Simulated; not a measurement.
# Charge state −1 of Sc_Ga in GaN (P6_3mc), part 2 of 2

Wanted: the geometry of Sc_Ga at charge −1 in GaN (P6_3mc), and the states that it brings. We take a cell of 72 host atoms with 1 Ga taken out and 1 Sc put in.

Plane-wave PAW DFT, r2SCAN; relaxation and single points of a defect supercell at fixed charge in a uniform background.

So far: Starting point; Geometry, r2SCAN.

### 2. Geometry, r2SCAN (continued)

Level of this step: plane-wave PAW DFT, r2SCAN; relaxation of all atoms of a defect supercell at fixed charge in a uniform background; PAW set soft_1.

Relaxation path:

```csv
step,energy less that of the first step (eV),largest force component (eV/Å)
1,0.0000,2.8553
2,-1.6550,0.8552
3,-2.1747,0.0664
4,-2.1717,0.1407
5,-2.1760,0.0090
```

Relaxation step 4 was tried and not accepted.

The atoms that moved most (Å, from the sites as typed, ahead of the random displacement, the mean shift of all atoms taken out):

```csv
atom,dx,dy,dz,length
N35,0.094,-0.052,-0.035,0.113
N11,-0.094,-0.048,-0.039,0.112
N43,-0.004,0.103,-0.038,0.110
N40,0.002,-0.002,0.083,0.083
Ga33,0.026,-0.014,-0.018,0.035
Ga9,-0.024,-0.013,-0.018,0.033
Ga41,0.000,0.025,-0.018,0.031
N36,0.001,-0.002,0.030,0.030
```

The largest force component ends at 0.0090 eV/Å, within the tolerance of 0.02 eV/Å. The energy fell by 2.18 eV, counted from the randomly displaced start.

Neighbours of Sc34 at the end:

```csv
atom,distance (Å)
N35,2.045
N11,2.048
N43,2.051
N40,2.065
N36,3.173
Ga33,3.184
Ga9,3.184
Ga41,3.187
Ga26,3.200
Ga2,3.202
Ga58,3.206
Ga10,3.206
Ga42,3.208
Ga66,3.210
Ga13,3.225
Ga37,3.227
```

### 3. Single point

The relaxed structure is kept and the sampling changed to a 2×2×2 shifted mesh. This run also reports how far each state near the gap is spread, and the spin density at the nuclei.

The sampling is now a 2×2×2 shifted mesh.

The input, qm1_M1.point/input.yaml:

```yaml
crystal:
  checkpoint: "../qm1_M1.relax.run"
  host: checkpoint
total_charge: -1
basis:
  ecutwfc: 500
  xc_grid: 2
hamiltonian:
  xc: r2scan
  pseudopotentials: { kind: paw, paw: { folder: soft_1 } }
kpoints:
  mp_grid: { grid: [2, 2, 2], shift: [0.5, 0.5, 0.5] }
magnetization:
  spin_polarized: true
  initial_magnetization: 1
  spin_locking: { lock_magnetization: hard }
scf:
  occupations: { method: fermi_dirac, width: 0.01 }
  max_iter: 80
output:
  forces: true
  eigenvalues: true
  charged_corrections:
    epsilon: [5.83, 5.83, 6.02]
    static_epsilon: [10.1, 10.1, 11.19]
    defect_position: [0.444444, 0.555556, 0.499553]
  eigenstates: { localisation: true }
  populations: true
  efg: {}
  band_densities: [{ bands: [v1, v1] }, { bands: [c1, c1] }]
  write_density: true
  write_potential: true
  volumetric_format: npy
checkpoint:
  read: "../qm1_M1.relax.run"
  write: "../qm1_M1.point.run"
  compress: false
  write_wavefunctions: false
  write_every: 100000
```

Run with:

```sh
$ dft run input.yaml --threads 4 --pin off --max-ram 15073MiB --backend cpu --events-out ev --progress --plain --runs-dir out
```

Numbers of over 12 decimals in the logs are rounded to 6 here.

The program printed:

```text
[...]
crystal.checkpoint: the structure is that of <dir>, a `relax` run, at its step 5: its result, under r2scan at a charge of -1 e; 72 atoms read, 1 with a starting moment; crystal.structure_sha256 for this input is
[...]
Crystal: 72 atoms, lattice volume = 818.845 Å³
Basis set: ecut = 500 eV, 20899 PW (Γ), exchange–correlation on 144×144×160 points (8 copies of the dense FFT grid, shifted against one another)
Bands: 396, of which v1, the nominal top of the filled ones, is band 324 counted from 1 (323 counted from 0)
Symmetry: 1 space group operations
[...]
k-points: 4 of 8 (time reversal used)
[...]
Stability of the state it starts from, as read at its close in the collinear treatment: not read, because the mixer in use, unlike msr1, does not test its closes by its own steps (another_mixer); its run was given moments
Starting moments: Σ|m| = 1 μB on 1 of 72 sites; this step starts from the density that it was given
[...]
SCF iter  10: F=-148689.228996 eV  HF=-148689.228996 eV  |F-HF|=4.28e-9  |Δ(HF+E_count)|=   1.46e-9  Δρ=1.30e-6 (↑1.24e-6 ↓1.30e-6)  dr2=2.73e-8  dr2_τ=1.90e-10  dr2_m=5.31e-10  M=1.000 μB ∫|m|=1.090 μB  ethr=1.18e-11  ⟨swp⟩=6.2  Hψ=14969  notcnv=0
SCF 1 converged in 10 iterations: F = -148689.228996 eV  dr2 = 2.73e-8
[...]
this state was not tested for a lower state beside it, because the mixer in use, unlike msr1, does not test its closes by its own steps (another_mixer; see scf.mixing.algorithm and scf.lower_state_search)
SCF converged after 10 iterations
Magnetization: 1.0000 μB (324.0000 up, 323.0000 down)
Absolute magnetization: 1.0414 μB (∫|ρ↑−ρ↓|, with the PAW one-centre terms)
[...]
Per-site moments (μB) at R_I (Å): [(0.00211528, 0.801710), (0.00187752, 0.794699), (0.015862, 0.802783), [... 69 left out ...]
Free energy (F): -148689.228996 eV
[...]
Internal energy: -148689.228996 eV  (E = F + TS)
E sigma→0 (E₀):  -148689.228996 eV
Fermi energy:    13.092781 (↑ 13.688973, ↓ 11.110402) eV
[...]
--- Forces (eV/Å), atoms counted from 1 ---
  atom   1  Ga    -0.01404287     0.00925764    -0.00051862
  atom   2  Ga     0.04079393     0.03020114     0.01371448
  [... 8 atoms left out ...]
  atom  11  N      0.04478488    -0.07268710     0.04029192
  [... 1 atom left out ...]
  atom  13  Ga     0.00782633     0.01690437     0.00937448
  [... 12 atoms left out ...]
  atom  26  Ga     0.02134635     0.00923770     0.00618699
  [... 7 atoms left out ...]
  atom  34  Sc    -0.03887904     0.08533084    -0.06164129
  atom  35  N      0.01790831    -0.02383865    -0.02154926
  atom  36  N      0.00014736     0.00453404     0.00242443
  [... 3 atoms left out ...]
  atom  40  N     -0.00591398     0.00462617     0.02577686
  [... 2 atoms left out ...]
  atom  43  N      0.07559845    -0.02619450     0.04577850
  [... 1 atom left out ...]
  atom  45  Ga    -0.00714850    -0.00436580    -0.00116691
  [... 27 atoms left out ...]
  max |Σ_I F_I| component: 5.56e-3 eV/Å
--- PAW observables at the nuclei: V_zz in 10²¹ V/m², potentials from the cell's mean, atoms counted from 1 ---
  [... 2 lines on atoms farther from the defect left out ...]
  atom   2  Ga V_zz =    +1.339862   η = 0.8813   by run symmetry: allowed
            electrostatic potential = -4135.300405 V   contact ρ = 191345.710634 e/Å³   contact ρ_s (e/Å³): all electrons +0.660490, valence +0.651106
  [... 16 lines on atoms farther from the defect left out ...]
  atom  11  N  V_zz =    -4.273787   η = 0.0032   by run symmetry: allowed
[...]
atom  13  Ga V_zz =    -0.602967   η = 0.0248   by run symmetry: allowed
[...]
atom  26  Ga V_zz =    +1.259446   η = 0.8205   by run symmetry: allowed
[...]
atom  34  Sc V_zz =    +0.783632   η = 0.4913   by run symmetry: allowed
[...]
atom  35  N  V_zz =    -4.249152   η = 0.0123   by run symmetry: allowed
[...]
atom  36  N  V_zz =    +0.155547   η = 0.7604   by run symmetry: allowed
[...]
atom  40  N  V_zz =    -4.028582   η = 0.0222   by run symmetry: allowed
[...]
atom  43  N  V_zz =    -4.239988   η = 0.0051   by run symmetry: allowed
[...]
atom  45  Ga V_zz =    -0.609744   η = 0.0746   by run symmetry: allowed
[...]
F Makov-Payne    = n/a  (the rows are of the electrons' constant alone; dft place-levels tells what screens the charge)
[...]
--- Band table (eV; the first three rows and the last of 8) ---
[...]
[... further k-points left out ...]
--- Löwdin populations: 72 sites ---
  site symbol       q [e]    m [muB]
     0     Ga     12.1683     0.0112
     1     Ga     12.1849     0.0105
  [... 8 atoms left out ...]
    10      N      5.8301     0.0111
  [... 1 atom left out ...]
    12     Ga     12.1865     0.0108
  [... 12 atoms left out ...]
    25     Ga     12.1844     0.0101
  [... 7 atoms left out ...]
    33     Sc      9.9141     0.0169
    34      N      5.8299     0.0106
    35      N      5.8335     0.0199
  [... 3 atoms left out ...]
    39      N      5.8320     0.0126
  [... 2 atoms left out ...]
    42      N      5.8304     0.0111
  [... 1 atom left out ...]
    44     Ga     12.1863     0.0109
  [... 27 atoms left out ...]
  spilling = 0.001788 (of n_electrons = 647.000000)
--- Band densities, each state counted as filled ---
  window                                       electrons  max residual (eV)  cut levels
  bands: [v1, v1]                    1.000000 + 1.000000             2.0e-4           0
  bands: [c1, c1]                    1.000000 + 1.000000             4.8e-4           0
```

Wall time 8.3 min (4 threads of Arm Neoverse V1, shared host); peak memory 8.1 GiB; 32 min of CPU time.

Under r2SCAN at a 2×2×2 shifted mesh the largest force component on this structure is 0.09 eV/Å.

States next to the filling edge at the first k-point, on the run's own zero (eigenstates.tsv). The participation number counts the atoms that a state is spread over, of 72; bands count from 0.

```csv
spin,band,energy (eV),occupation,participation,largest share on,share
down,317,8.892,1.00,46.3,N39,0.05
down,318,8.954,1.00,38.8,N51,0.06
down,319,8.971,1.00,42.7,N31,0.04
down,320,9.016,1.00,36.6,N35,0.07
down,321,9.191,1.00,47.9,N51,0.03
down,322,9.230,1.00,47.7,N60,0.03
down,323,13.429,0.00,69.2,N24,0.02
down,324,14.083,0.00,18.6,Sc34,0.21
down,325,14.193,0.00,31.8,Sc34,0.13
down,326,14.241,0.00,25.3,Sc34,0.17
down,327,14.297,0.00,10.9,Sc34,0.29
up,318,8.928,1.00,38.6,N51,0.06
up,319,8.945,1.00,42.8,N31,0.04
up,320,8.990,1.00,36.2,N35,0.07
up,321,9.163,1.00,47.9,N51,0.03
up,322,9.203,1.00,47.8,N60,0.03
up,323,13.373,1.00,69.1,N24,0.02
up,324,14.045,0.00,21.7,Sc34,0.19
up,325,14.149,0.00,42.8,Sc34,0.09
up,326,14.201,0.00,28.8,Sc34,0.15
up,327,14.264,0.00,9.6,Sc34,0.31
up,328,14.357,0.00,4.8,Sc34,0.45
```

Valence electrons by atom (Löwdin), nearest atoms first, with the excess over far atoms of the same element, which can also hold differences between inequivalent host sites (the log counts sites from 0):

```csv
atom,distance from the centre (Å),electrons,excess
Sc34,0.03,9.914,-
N40,2.04,5.832,0.003
N35,2.06,5.830,0.001
N43,2.06,5.830,0.001
N11,2.06,5.830,0.001
N36,3.20,5.834,0.004
Ga45,3.20,12.186,0.019
Ga13,3.20,12.186,0.020
```

The atoms' spheres hold 0.60 of the 1 μB, none over 0.02 μB.

Isotropic hyperfine couplings from the contact spin densities (Fermi contact term with core polarisation, no dipolar part), the largest:

```csv
atom,isotope,distance from the centre (Å),contact spin density (e/Å³),A (MHz)
Ga38,69Ga,5.17,0.762,121.5
Ga50,69Ga,5.51,0.757,120.6
Ga18,69Ga,5.51,0.750,119.5
Ga37,69Ga,3.20,0.740,118.0
Ga21,69Ga,4.50,0.735,117.2
Ga5,69Ga,4.50,0.733,116.9
Ga49,69Ga,5.51,0.731,116.6
Ga69,69Ga,4.50,0.730,116.5
Ga65,69Ga,4.50,0.730,116.3
Ga1,69Ga,4.50,0.729,116.2
```

Spin density in the ac plane at fractional y = 0.556, through the centre, with atoms of Ga and N and Sc within 0.45 Å of it.

Values in units of 1e-2 e/Å³, 13 rows by 16 columns, each cell a mean:
```
 0.0  0.0  0.0  0.0  0.0  0.0  0.1  0.0  0.1  0.0  0.0  0.0  0.0  0.1  0.0  0.0
 0.0  0.1  0.1  0.0  0.0  0.0  0.0  0.1  0.0  0.0  0.0  0.1  0.1  0.1  0.0  0.0
 0.1  0.0  0.0  0.1  0.2  0.1  0.0  0.0  0.0  0.1  0.2  0.0  0.0  0.0  0.1  0.2
 0.1  1.1  1.0  0.0  0.1  0.0  0.7  1.4  0.2  0.1  0.1  0.3  1.4  0.6  0.0  0.1
 0.0  0.8  0.7  0.0  0.1  0.0  0.2  0.3  0.1  0.1  0.0  0.2  1.0  0.4  0.0  0.1
 0.1  0.1  0.1  0.1  0.1  0.1  0.1  0.1  0.0  0.1  0.1  0.1  0.0  0.1  0.1  0.1
 0.1 -0.2 -0.1  0.1  0.0  0.0  0.1  0.2  0.1  0.0  0.0  0.1 -0.4  0.0  0.0  0.0
 0.0  0.1  0.1  0.0  0.0  0.0  0.0  0.1  0.0  0.0  0.0  0.0  0.1  0.1  0.0  0.0
 0.1  0.0  0.0  0.1  0.1  0.1  0.0  0.0  0.1  0.1  0.1  0.1  0.0  0.1  0.1  0.1
 0.0  0.2  0.2  0.1  0.2  0.1  0.2  0.4  0.1  0.2  0.1  0.1  0.3  0.1  0.1  0.2
 0.1  1.4  1.2  0.0  0.1  0.0  1.0  1.9  0.3  0.0  0.0  0.3  1.7  0.8  0.0  0.1
 0.0  0.1  0.1  0.0  0.1  0.1  0.1  0.2  0.0  0.1  0.1  0.0  0.2  0.1  0.1  0.1
 0.1 -0.1 -0.1  0.1  0.1  0.1  0.1 -0.3  0.2  0.1  0.1  0.1 -0.3  0.1  0.1  0.1
```
Columns run along a (9.5 Å), rows up along c (10.4 Å). Atoms in or near the plane, at fractional coordinates: Ga at (0.11, 0.50), N at (0.11, 0.19), Ga at (0.11, 0.00), N at (0.11, 0.69), Sc at (0.44, 0.50), N at (0.44, 0.19), Ga at (0.44, 0.00), N at (0.44, 0.70), Ga at (0.78, 0.50), N at (0.78, 0.19), Ga at (0.78, 0.00), N at (0.78, 0.69).

Electrostatic potential energy in the ac plane at fractional y = 0.556, through the centre, with atoms of Ga and N and Sc within 0.45 Å of it. With pseudopotentials it is smooth inside the atoms' cores, unlike the true potential.

Ten even steps from '_' (-36 eV) to '@' (38 eV), each cell a mean:
```
++**@@@@##++++****++**%%@@##++++****++**%%@@##++++****
**++++++++++********++++++++++********++++++++++******
****++++**************++++**************++++**********
******************************************************
************++++++************++++++************++++++
++**++++++**++++++++**++==++**++++++++**++++++**++++++
++==..__::++++++++++==____::++++++++++==..__::++++++++
**--____..++********==____..++********--____..++******
**++--::==**********++==--++**********++--::==********
**++++++++**********++++==++**********++++++++********
++++**##++++******++--....::==++****++++**##**++******
++**@@@@%%++++****==..______--++****++**@@@@@@++++****
++**@@@@##++++****++::______--++****++++%%@@%%++++****
**++++++++++******++==::::--++********++++++++++******
****++++************++++++++************++++**********
******************************************************
************++++++************++++++************++++++
++**++++****++++++++**++++++**++++++++**++++++**++++++
++==..__::++++++++++==..__::++++++++++==..__::++++++++
**--____..++**++****--____..++********--____..++******
**++--::==**********++--::==**********++--::==********
**++++++++**********++++++++**********++++++++********
++++**##++++******++++####**++******++++**##**++******
++**@@@@%%++++****++**@@@@%%++++****++**@@@@%%++++****
```
Columns run along a (9.5 Å; values clipped at the 3rd and 97th percentile), rows up along c (10.4 Å). Atoms in or near the plane, at fractional coordinates: Ga at (0.11, 0.50), N at (0.11, 0.19), Ga at (0.11, 0.00), N at (0.11, 0.69), Sc at (0.44, 0.50), N at (0.44, 0.19), Ga at (0.44, 0.00), N at (0.44, 0.70), Ga at (0.78, 0.50), N at (0.78, 0.19), Ga at (0.78, 0.00), N at (0.78, 0.69).

Valence density in the ac plane at fractional y = 0.556, through the centre, with atoms of Ga and N and Sc within 0.45 Å of it. It is the smooth field of the valence electrons, not physical close to the nuclei.

Values in e/Å³, 13 rows by 16 columns, each cell a mean:
```
 1  6  5  0  0  0  3  7  1  0  0  1  8  2  0  0
 0  0  0  0  0  0  0  0  0  0  0  0  0  0  0  0
 0  0  0  0  0  0  0  0  0  0  0  0  0  0  0  0
 1  2  2  1  0  0  2  3  1  0  0  1  3  2  0  0
 0  2  2  0  0  0  1  2  1  0  0  1  2  1  0  0
 0  2  2  0  0  0  1  2  0  0  0  0  2  1  0  0
 1 16 11  0  0  0  4  7  2  0  0  2 22  5  0  0
 0  1  0  0  0  0  1  1  0  0  0  0  1  0  0  0
 0  0  0  0  0  0  0  0  0  0  0  0  0  0  0  0
 0  1  1  0  0  0  1  1  1  0  0  1  1  1  0  0
 1  3  3  1  0  0  2  3  1  0  0  1  3  2  0  0
 0  1  1  0  0  0  1  1  0  0  0  0  1  1  0  0
 1 12  9  0  0  0  5 16  1  0  0  1 17  4  0  0
```
Columns run along a (9.5 Å), rows up along c (10.4 Å). Atoms in or near the plane, at fractional coordinates: Ga at (0.11, 0.50), N at (0.11, 0.19), Ga at (0.11, 0.00), N at (0.11, 0.69), Sc at (0.44, 0.50), N at (0.44, 0.19), Ga at (0.44, 0.00), N at (0.44, 0.70), Ga at (0.78, 0.50), N at (0.78, 0.19), Ga at (0.78, 0.00), N at (0.78, 0.69).

From the caveats of place-levels on the r2SCAN run of this state at a 2×2×2 shifted mesh, each cut to its opening words:

- charge −1 (1 μB): it parts from the run at its places by a charge that spreads by about 4.4 Å along one vector (1.8 Å or more is wide), by its potential at epsilon [5.83, 5.83, [...]
- charge −1 (1 μB): a band-filling correction moves a carrier to the host's band edge, which changes its energy by -1.299 eV
- charge −1 (1 μB): its moments are held at its close (magnetization.spin_locking), by a field of 0.282 eV a Bohr magneton, and its energy and levels are of the state that this [...]
- charge −1 (1 μB): flagged: stability check not made

### 4. Results

```
charge                                                                 : −1
total moment                                                           : 1.00 μB, locked in the input
energy gained in the first finished relaxation of this state as set up : 2.18 eV, from the randomly displaced start
largest displacement from the ideal sites                              : 0.11 Å
neighbours of Sc34                                                     : N 2.05, N 2.05, N 2.05, N 2.06, N 3.17, Ga 3.18, Ga 3.18, Ga 3.19, Ga 3.20, Ga 3.20, Ga 3.21, Ga 3.21, Ga 3.21, Ga 3.21 Å
move of Sc34 off its site                                              : 0.03 Å
states at the filling edge                                             : highest filled above lowest empty
```

At charge −1 the cell relaxes by 2.18 eV from its start (a figure that depends in part on that start) in its first finished relaxation; after the last one (r2SCAN) atoms stand up to 0.11 Å from the ideal sites. place-levels (r2SCAN) holds charge −1 at 1 μB, and puts (0/−1) at 2.37 eV (with band filling) above the valence top, with a gap of 2.35 eV. The energy fell by 2.176 eV from the randomly displaced start; against the sites as typed, N35 ends farthest off, by 0.11 Å, once the mean shift is taken out. Against a neutral run at the same places, place-levels reads the difference in charge as wide (4.36 Å where it is widest against the cell, wide from 1.80 Å); the carrier so read can be that of either run. Under r2SCAN at a 2×2×2 shifted mesh, the highest filled level lies above the lowest empty one, over k-points or spin channels, under a smearing of 0.01 eV. Under r2SCAN at a 2×2×2 shifted mesh, the place-levels run that reads this state adds a band-filling term of -1.30 eV, which it does where it finds carriers beyond a band edge of the host. Under r2SCAN the spin or a carrier reads as spread out; as far as it is, those hyperfine couplings shrink as the cell grows and aren't those of a centre alone. What this leaves open: r2SCAN makes the gap too small and tends to spread out bound carriers.

[Logs are printed without paths, hosts, clocks, repeated set-up lines and the standing remarks that a program may print on its own settings, such as how far it seeks lower states.]

[Hosts, paths, dates, database ids (printed as entryN), source tags and the programs' standing remarks are cut or masked in the printed files.]

[A defect's name tells the site on which it was built; relaxed atoms can leave that site.]

[For some hosts the program warned that the k-mesh of the response run may be too coarse for force constants and the static dielectric constant; such warnings are not shown here.]
